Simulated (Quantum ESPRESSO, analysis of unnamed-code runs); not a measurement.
## V_N in AlN (P6_3mc): configuration coordinates (+1/0) (Quantum ESPRESSO)

How strongly does a change of charge (+1/0) at V_N couple to the lattice of AlN (P6_3mc)? Model: a cell of 72 host atoms with 1 N taken out.

Program: Quantum ESPRESSO 7.5. Level of theory: Quantum ESPRESSO plane-wave DFT, PBE, GBRV 1.5 PBE potentials; two charge states of a defect supercell and the line between their minima. Results are calculated unless marked as measured.

## Step 1: Set-up

The cell holds 71 atoms: 36 Al and 35 N. Its edges and angles: a = 9.397 Å, b = 9.397 Å, c = 10.048 Å, α = 90.0°, β = 90.0°, γ = 120.0°. It derives from AlN. Nearest the centre at fractional (0.556, 0.444, 0.440): Al57 at 1.90 Å, Al26 at 1.91 Å, Al34 at 1.92 Å, Al33 at 1.94 Å, N59 at 3.07 Å, N39 at 3.09 Å, N28 at 3.09 Å, N32 at 3.10 Å. The cell carries charge +1.

The host's cell was relaxed beforehand at this level; the supercell's shortest repeat is 9.4 Å, and it is sampled at the zone centre.

## Step 2: Relaxation at charge +1

Each charge is relaxed from slightly displaced atoms, without symmetry and at a held total moment; a net charge is offset by a uniform background.

pw.in reads:

```
&CONTROL
  calculation = 'relax'
  prefix = 'pwscf'
  outdir = './tmp'
  pseudo_dir = './pseudo'
  tprnfor = .true.
  disk_io = 'low'
  nstep = 90
  forc_conv_thr = 0.00047
  etot_conv_thr = 0.0001
/
&SYSTEM
  ibrav = 0
  nat = 71
  ntyp = 2
  ecutwfc = 45
  ecutrho = 360
  nbnd = 149
  occupations = 'smearing'
  smearing = 'fd'
  degauss = 0.00073499
  tot_charge = 1
  nosym = .true.
/
&ELECTRONS
  conv_thr = 7d-08
  electron_maxstep = 100
  mixing_beta = 0.5
/
&IONS
  ion_dynamics = 'bfgs'
/
ATOMIC_SPECIES
Al    26.9815 al_pbe_v1.uspp.F.UPF
N     14.0070 n_pbe_v1.2.uspp.F.UPF
CELL_PARAMETERS angstrom
   9.3970839448    0.0000000002    0.0000000000
  -4.6985421224    8.1381134997    0.0000000000
   0.0000000000    0.0000000000   10.0476192050
ATOMIC_POSITIONS crystal
Al     0.2224995077    0.1116617515    0.2492384441
Al     0.1092704920    0.2213841837    0.4981672819
N      0.2235533553    0.1135813666    0.4396174873
N      0.1105721165    0.2231250899    0.1908850913
Al     0.2215329801    0.1093960908    0.7496040323
[... 2 atom lines left out ...]
N      0.1095677828    0.2198860926    0.6907572661
Al     0.2223001621    0.4440998961    0.2458904542
[... 1 atom line left out ...]
N      0.2193394672    0.4435638585    0.4388914757
[... 1 atom line left out ...]
Al     0.2229853553    0.4460745322    0.7487764502
[... 11 atom lines left out ...]
Al     0.5547265679    0.1109317928    0.2515242884
Al     0.4452433409    0.2216191104    0.4990974584
N      0.5565602535    0.1139192474    0.4397133034
N      0.4442846390    0.2228721081    0.1901720008
Al     0.5542139311    0.1090576848    0.7496305018
[... 2 atom lines left out ...]
N      0.4461189132    0.2222122710    0.6912232242
Al     0.5538144781    0.4450834367    0.2471273974
Al     0.4409149674    0.5549943513    0.4983042082
N      0.4467750552    0.5596930450    0.1891106259
Al     0.5547488912    0.4448230396    0.7503837171
[... 2 atom lines left out ...]
N      0.4435289676    0.5536119527    0.6907402094
Al     0.5550818988    0.7795694696    0.2499354507
[... 1 atom line left out ...]
N      0.5513239811    0.7756923902    0.4408939782
[... 1 atom line left out ...]
Al     0.5559842916    0.7762193743    0.7508106508
[... 4 atom lines left out ...]
Al     0.7756008757    0.2198671472    0.5015243695
[... 1 atom line left out ...]
N      0.7763682724    0.2216200839    0.1895159341
[... 4 atom lines left out ...]
Al     0.8862570454    0.4411985692    0.2507448675
Al     0.7778061946    0.5556872368    0.4985245830
N      0.8891178238    0.4434504218    0.4401389590
N      0.7748879790    0.5533140616    0.1923461014
Al     0.8883482388    0.4449820624    0.7495972566
[... 2 atom lines left out ...]
N      0.7802829179    0.5568098602    0.6909234784
Al     0.8867156870    0.7752305609    0.2510652467
Al     0.7791907827    0.8886295392    0.5004566755
N      0.8909022714    0.7793097984    0.4417278230
[... 4 atom lines left out ...]
N      0.7785318587    0.8904366581    0.6878982877
K_POINTS gamma
```

Started as:

```console
> OMP_NUM_THREADS=1 mpirun -n 4 pw.x -in pw.in > pw.out
```

The program printed:

```text
[shortened: banners, details of potentials and solvers, and blank lines are left out]
     gamma-point specific algorithms are used
     bravais-lattice index     =            0
     lattice parameter (alat)  =      17.7579  a.u.
     unit-cell volume          =    5185.3326 (a.u.)^3
     number of atoms/cell      =           71
     number of atomic types    =            2
     number of electrons       =       282.00
     number of Kohn-Sham states=          149
     kinetic-energy cutoff     =      45.0000  Ry
     charge density cutoff     =     360.0000  Ry
     scf convergence threshold =      7.0E-08
     mixing beta               =       0.5000
     number of iterations used =            8  plain     mixing
     energy convergence thresh.=      1.0E-04
     force convergence thresh. =      4.7E-04
     Exchange-correlation= SLA  PW   PBE  PBE
                           (   1   4   3   4   0   0   0)
     nstep                     =           90
     crystal axes: (cart. coord. in units of alat)
               a(1) = (   1.000000   0.000000   0.000000 )
               a(2) = (  -0.500000   0.866025   0.000000 )
               a(3) = (   0.000000   0.000000   1.069227 )
     PseudoPot. # 1 for Al read from file:
     al_pbe_v1.uspp.F.UPF
     Pseudo is Ultrasoft + core correction, Zval =  3.0
[...]
PseudoPot. # 2 for N  read from file:
     n_pbe_v1.2.uspp.F.UPF
     Pseudo is Ultrasoft + core correction, Zval =  5.0
     atomic species   valence    mass     pseudopotential
     Al                3.00    26.98150     Al( 1.00)
     N                 5.00    14.00700     N ( 1.00)
     No symmetry found
     site n.     atom                  positions (alat units)
         1        Al     tau(   1) = (   0.1666686   0.0967019   0.2664926  )
         2        Al     tau(   2) = (  -0.0014216   0.1917243   0.5326541  )
         3        N      tau(   3) = (   0.1667627   0.0983643   0.4700510  )
         4        N      tau(   4) = (  -0.0009904   0.1932320   0.2040996  )
[...]
number of k points=     1  Fermi-Dirac smearing, width (Ry)=  0.0007
                       cart. coord. in units 2pi/alat
        k(    1) = (   0.0000000   0.0000000   0.0000000), wk =   2.0000000
     Dense  grid:   299182 G-vectors     FFT dimensions: ( 108, 108, 120)
     Smooth grid:   105677 G-vectors     FFT dimensions: (  75,  75,  81)
     starting charge     282.9109, renormalised to     282.0000
     Self-consistent Calculation
     iteration #  1     ecut=    45.00 Ry     beta= 0.50
     total energy              =    -946.65388727 Ry
     estimated scf accuracy    <      23.14471197 Ry
     iteration #  2     ecut=    45.00 Ry     beta= 0.50
     total energy              =    -953.43778159 Ry
     estimated scf accuracy    <       2.90850358 Ry
     iteration #  3     ecut=    45.00 Ry     beta= 0.50
     total energy              =    -953.72134299 Ry
     estimated scf accuracy    <       0.27871061 Ry
[...]
c_bands:  1 eigenvalues not converged
[...]
[... 73 further cycles ...]
[...]
estimated scf accuracy    <       0.00000023 Ry
     iteration #  4     ecut=    45.00 Ry     beta= 0.50
     total energy              =    -953.82225005 Ry
     estimated scf accuracy    <       0.00000002 Ry
     iteration #  5     ecut=    45.00 Ry     beta= 0.50
     total energy              =    -953.82225005 Ry
     estimated scf accuracy    <          4.1E-09 Ry
     iteration #  6     ecut=    45.00 Ry     beta= 0.50
     End of self-consistent calculation
          k = 0.0000 0.0000 0.0000 ( 13218 PWs)   bands (ev):
    -8.2097  -7.3816  -7.3453  -7.0758  -7.0748  -7.0161  -7.0154  -6.9609
    -6.9054  -6.4451  -6.4442  -6.4390  -6.4176  -6.4169  -6.4060  -6.4053
    -6.3260  -6.3253  -6.3213  -6.3160  -6.1874  -6.0544  -5.9101  -5.8036
    -5.8030  -5.7334  -5.7327  -5.6938  -5.6882  -5.6792  -5.6402  -5.6396
[...]
the Fermi energy is     7.4616 ev
!    total energy              =    -953.82225005 Ry
     estimated scf accuracy    <          3.0E-10 Ry
     smearing contrib. (-TS)   =       0.00000000 Ry
     internal energy E=F+TS    =    -953.82225005 Ry
     The total energy is F=E-TS. E is the sum of the following terms:
     one-electron contribution =     -65.63255675 Ry
     hartree contribution      =     211.16306408 Ry
     xc contribution           =    -349.31499016 Ry
     ewald contribution        =    -750.03776723 Ry
     convergence has been achieved in   6 iterations
     Forces acting on atoms (cartesian axes, Ry/au):
     atom    1 type  1   force =    -0.00012293   -0.00022284    0.00016985
     atom    2 type  1   force =    -0.00009867   -0.00003692   -0.00017939
     atom    3 type  2   force =     0.00007550    0.00009734    0.00002271
     atom    4 type  2   force =     0.00027341    0.00012579    0.00002222
[...]
Total force =     0.002426     Total SCF correction =     0.000025
     Energy error            =      1.3E-05 Ry
     Gradient error          =      6.2E-04 Ry/Bohr
     number of scf cycles    =  12
     number of bfgs steps    =  11
     energy             old  =    -953.8222369975 Ry
     energy             new  =    -953.8222500543 Ry
     CASE: energy            _new < energy            _old
     new trust radius        =       0.0035257513 bohr
     new conv_thr            =       0.0000000007 Ry
ATOMIC_POSITIONS (crystal)
Al               0.2207175747        0.1109492233        0.2484993165
Al               0.1097658113        0.2217628156        0.5001323354
N                0.2221392584        0.1123154924        0.4400481251
N                0.1105638825        0.2222540941        0.1903760131
[...]
Self-consistent Calculation
     iteration #  1     ecut=    45.00 Ry     beta= 0.50
     total energy              =    -953.82225811 Ry
     estimated scf accuracy    <       0.00000527 Ry
     iteration #  2     ecut=    45.00 Ry     beta= 0.50
     total energy              =    -953.82225881 Ry
     estimated scf accuracy    <       0.00000068 Ry
     iteration #  3     ecut=    45.00 Ry     beta= 0.50
     total energy              =    -953.82225895 Ry
     estimated scf accuracy    <       0.00000017 Ry
     iteration #  4     ecut=    45.00 Ry     beta= 0.50
     total energy              =    -953.82225898 Ry
     estimated scf accuracy    <       0.00000002 Ry
     iteration #  5     ecut=    45.00 Ry     beta= 0.50
     total energy              =    -953.82225899 Ry
     estimated scf accuracy    <          3.4E-09 Ry
     iteration #  6     ecut=    45.00 Ry     beta= 0.50
     End of self-consistent calculation
          k = 0.0000 0.0000 0.0000 ( 13218 PWs)   bands (ev):
    -8.2097  -7.3819  -7.3453  -7.0763  -7.0754  -7.0159  -7.0152  -6.9602
    -6.9060  -6.4459  -6.4452  -6.4398  -6.4179  -6.4170  -6.4059  -6.4051
    -6.3254  -6.3248  -6.3206  -6.3153  -6.1874  -6.0544  -5.9106  -5.8039
    -5.8037  -5.7331  -5.7328  -5.6936  -5.6879  -5.6789  -5.6401  -5.6395
[...]
the Fermi energy is     7.4623 ev
!    total energy              =    -953.82225899 Ry
     estimated scf accuracy    <          2.3E-10 Ry
     smearing contrib. (-TS)   =       0.00000000 Ry
     internal energy E=F+TS    =    -953.82225899 Ry
     The total energy is F=E-TS. E is the sum of the following terms:
     one-electron contribution =     -65.62365067 Ry
     hartree contribution      =     211.15864840 Ry
     xc contribution           =    -349.31501522 Ry
     ewald contribution        =    -750.04224149 Ry
     convergence has been achieved in   6 iterations
     Forces acting on atoms (cartesian axes, Ry/au):
     atom    1 type  1   force =    -0.00017612   -0.00010316    0.00014363
     atom    2 type  1   force =    -0.00009183    0.00004843   -0.00010924
     atom    3 type  2   force =     0.00003124    0.00011163   -0.00009182
     atom    4 type  2   force =     0.00023549    0.00014996    0.00003651
[...]
Total force =     0.001955     Total SCF correction =     0.000020
     Energy error            =      8.9E-06 Ry
     Gradient error          =      4.6E-04 Ry/Bohr
     bfgs converged in  13 scf cycles and  12 bfgs steps
     (criteria: energy <  1.0E-04 Ry, force <  4.7E-04 Ry/Bohr)
     End of BFGS Geometry Optimization
     Final energy             =    -953.8222589870 Ry
Begin final coordinates
ATOMIC_POSITIONS (crystal)
Al               0.2207175747        0.1109492233        0.2484993165
Al               0.1097658113        0.2217628156        0.5001323354
N                0.2221392584        0.1123154924        0.4400481251
N                0.1105638825        0.2222540941        0.1903760131
[...]
End final coordinates
   JOB DONE.
```

Elapsed: 4.1 min, on 4 MPI ranks of Arm Neoverse V1, shared host; peak memory 1.2 GiB; 16 min of CPU time.

Step by step:

| step | energy less that of the first step (eV) |
| --- | --- |
| 0 | 0.0000 |
| 1 | -0.4572 |
| 2 | -0.5521 |
| 3 | -0.5672 |
| 4 | -0.5769 |
| 5 | -0.5809 |
| 6 | -0.5836 |
| 7 | -0.5850 |
| 8 | -0.5859 |
| 9 | -0.5864 |
| 10 | -0.5866 |
| 11 | -0.5868 |
| 12 | -0.5869 |

The atoms that moved most (Å):

| atom | dx | dy | dz | length |
| --- | --- | --- | --- | --- |
| Al33 | 0.015 | -0.004 | -0.084 | 0.086 |
| Al57 | 0.036 | 0.022 | 0.026 | 0.049 |
| Al26 | -0.014 | -0.041 | 0.019 | 0.047 |
| N7 | 0.028 | 0.020 | 0.031 | 0.047 |
| N43 | 0.028 | -0.013 | 0.030 | 0.043 |
| N35 | -0.008 | -0.034 | 0.025 | 0.043 |
| Al34 | -0.012 | 0.028 | 0.027 | 0.040 |
| Al64 | 0.001 | 0.031 | -0.026 | 0.040 |

Levels next to the filling edge at the end (bands from 1, the run's own zero):

| spin | band | energy (eV) | filled by count |
| --- | --- | --- | --- |
| both | 137 | 6.336 | yes |
| both | 138 | 6.648 | yes |
| both | 139 | 6.648 | yes |
| both | 140 | 6.801 | yes |
| both | 141 | 6.829 | yes |
| both | 142 | 10.780 | no |
| both | 143 | 11.077 | no |
| both | 144 | 11.136 | no |
| both | 145 | 11.139 | no |
| both | 146 | 11.916 | no |

From the first step to the last the energy fell by 0.587 eV, and the largest move was 0.09 Å (Al33).

## Step 3: Relaxation at charge 0

The state with one electron more starts from the ideal cell with other random displacements.

pw.in reads:

```
&CONTROL
  calculation = 'relax'
  prefix = 'pwscf'
  outdir = './tmp'
  pseudo_dir = './pseudo'
  tprnfor = .true.
  disk_io = 'low'
  nstep = 90
  forc_conv_thr = 0.00047
  etot_conv_thr = 0.0001
/
&SYSTEM
  ibrav = 0
  nat = 71
  ntyp = 2
  ecutwfc = 45
  ecutrho = 360
  nbnd = 150
  occupations = 'smearing'
  smearing = 'fd'
  degauss = 0.00073499
  nspin = 2
  starting_magnetization(1) = 0.1667
  starting_magnetization(2) = 0.1
  tot_magnetization = 1
  nosym = .true.
/
&ELECTRONS
  conv_thr = 7d-08
  electron_maxstep = 100
  mixing_beta = 0.3
/
&IONS
  ion_dynamics = 'bfgs'
/
ATOMIC_SPECIES
Al    26.9815 al_pbe_v1.uspp.F.UPF
N     14.0070 n_pbe_v1.2.uspp.F.UPF
CELL_PARAMETERS angstrom
   9.3970839448    0.0000000002    0.0000000000
  -4.6985421224    8.1381134997    0.0000000000
   0.0000000000    0.0000000000   10.0476192050
ATOMIC_POSITIONS crystal
Al     0.2190931557    0.1115890445    0.2497139653
Al     0.1107542626    0.2222932498    0.4983630461
[... 23 atom lines left out ...]
Al     0.4431992396    0.2215044336    0.4969354849
[... 5 atom lines left out ...]
N      0.4453154917    0.2223467311    0.6898354862
Al     0.5537236225    0.4443212055    0.2509519782
Al     0.4436084353    0.5551367079    0.4993177219
N      0.4431512801    0.5526193524    0.1900008739
[... 21 atom lines left out ...]
Al     0.7760469076    0.5557700202    0.4979295136
[... 13 atom lines left out ...]
N      0.7781944915    0.8865817021    0.6919530168
K_POINTS gamma
```

The program printed:

```text
[shortened: banners, details of potentials and solvers, and blank lines are left out]
[banner, memory and clock lines left out]
     gamma-point specific algorithms are used
     one sub-group per band group will be used
     bravais-lattice index     =            0
     lattice parameter (alat)  =      17.7579  a.u.
     unit-cell volume          =    5185.3326 (a.u.)^3
     number of atoms/cell      =           71
     number of atomic types    =            2
     number of electrons       =       283.00 (up: 142.00, down: 141.00)
     number of Kohn-Sham states=          150
     kinetic-energy cutoff     =      45.0000  Ry
     charge density cutoff     =     360.0000  Ry
     scf convergence threshold =      7.0E-08
     mixing beta               =       0.3000
     number of iterations used =            8  plain     mixing
     energy convergence thresh.=      1.0E-04
     force convergence thresh. =      4.7E-04
     Exchange-correlation= SLA  PW   PBE  PBE
                           (   1   4   3   4   0   0   0)
     nstep                     =           90
     crystal axes: (cart. coord. in units of alat)
               a(1) = (   1.000000   0.000000   0.000000 )
               a(2) = (  -0.500000   0.866025   0.000000 )
               a(3) = (   0.000000   0.000000   1.069227 )
     PseudoPot. # 1 for Al read from file:
     al_pbe_v1.uspp.F.UPF
     Pseudo is Ultrasoft + core correction, Zval =  3.0
[...]
PseudoPot. # 2 for N  read from file:
     n_pbe_v1.2.uspp.F.UPF
     Pseudo is Ultrasoft + core correction, Zval =  5.0
     atomic species   valence    mass     pseudopotential
[...]
number of bfgs steps    =  11
     energy             old  =    -953.0548397405 Ry
     energy             new  =    -953.0548532424 Ry
     CASE: energy            _new < energy            _old
     new trust radius        =       0.0016191727 bohr
[...]
ATOMIC_POSITIONS (crystal)
Al               0.2232331062        0.1118585840        0.2485520207
[...]
Self-consistent Calculation
     iteration #  1     ecut=    45.00 Ry     beta= 0.30
     total energy              =    -953.05486068 Ry
     estimated scf accuracy    <       0.00000463 Ry
     total magnetization       =     1.00 Bohr mag/cell
[...]
iteration #  7     ecut=    45.00 Ry     beta= 0.30
[...]
k = 0.0000 0.0000 0.0000 ( 13218 PWs)   bands (ev):
    -8.2252  -7.3811  -7.3544  -7.0515  -7.0512  -7.0371  -7.0357  -7.0302
[...]
k = 0.0000 0.0000 0.0000 ( 13218 PWs)   bands (ev):
    -8.2156  -7.3644  -7.3521  -7.0396  -7.0377  -7.0327  -7.0298  -7.0289
[...]
the spin up/dw Fermi energies are    10.4481    7.4839 ev
!    total energy              =    -953.05486080 Ry
     estimated scf accuracy    <          1.9E-10 Ry
[...]
total magnetization       =     1.00 Bohr mag/cell
     absolute magnetization    =     1.11 Bohr mag/cell
     convergence has been achieved in   7 iterations
     Forces acting on atoms (cartesian axes, Ry/au):
     atom    1 type  1   force =    -0.00004859   -0.00001472    0.00015034
[...]
Total force =     0.001718     Total SCF correction =     0.000016
[...]
bfgs converged in  13 scf cycles and  12 bfgs steps
[...]
End of BFGS Geometry Optimization
     Final energy             =    -953.0548608040 Ry
[...]
ATOMIC_POSITIONS (crystal)
Al               0.2232331062        0.1118585840        0.2485520207
```

Wall time 8.3 min (4 MPI ranks); peak memory 1.4 GiB.

Step by step:

| step | energy less that of the first step (eV) |
| --- | --- |
| 0 | 0.0000 |
| 1 | -0.4198 |
| 2 | -0.5547 |
| 3 | -0.5821 |
| 4 | -0.6025 |
| 5 | -0.6211 |
| 6 | -0.6307 |
| 7 | -0.6345 |
| 8 | -0.6377 |
| 9 | -0.6387 |
| 10 | -0.6391 |
| 11 | -0.6393 |
| 12 | -0.6394 |

The atoms that moved most (Å):

| atom | dx | dy | dz | length |
| --- | --- | --- | --- | --- |
| Al33 | 0.029 | -0.011 | -0.104 | 0.108 |
| Al26 | 0.004 | 0.056 | 0.057 | 0.080 |
| Al34 | 0.045 | -0.022 | 0.061 | 0.078 |
| Al57 | -0.032 | -0.027 | 0.049 | 0.065 |
| N28 | -0.011 | -0.028 | -0.055 | 0.063 |
| N59 | 0.024 | 0.001 | -0.048 | 0.054 |
| Al30 | -0.024 | -0.018 | -0.044 | 0.053 |
| Al61 | 0.025 | -0.012 | -0.041 | 0.050 |

(Part 1 of 2 ends here.)

[Logs are printed without paths, hosts, clocks, repeated set-up lines and the standing remarks that a program may print on its own settings, such as how far it seeks lower states.]

[Hosts, paths, dates, database ids (printed as entryN), source tags and the programs' standing remarks are cut or masked in the printed files.]
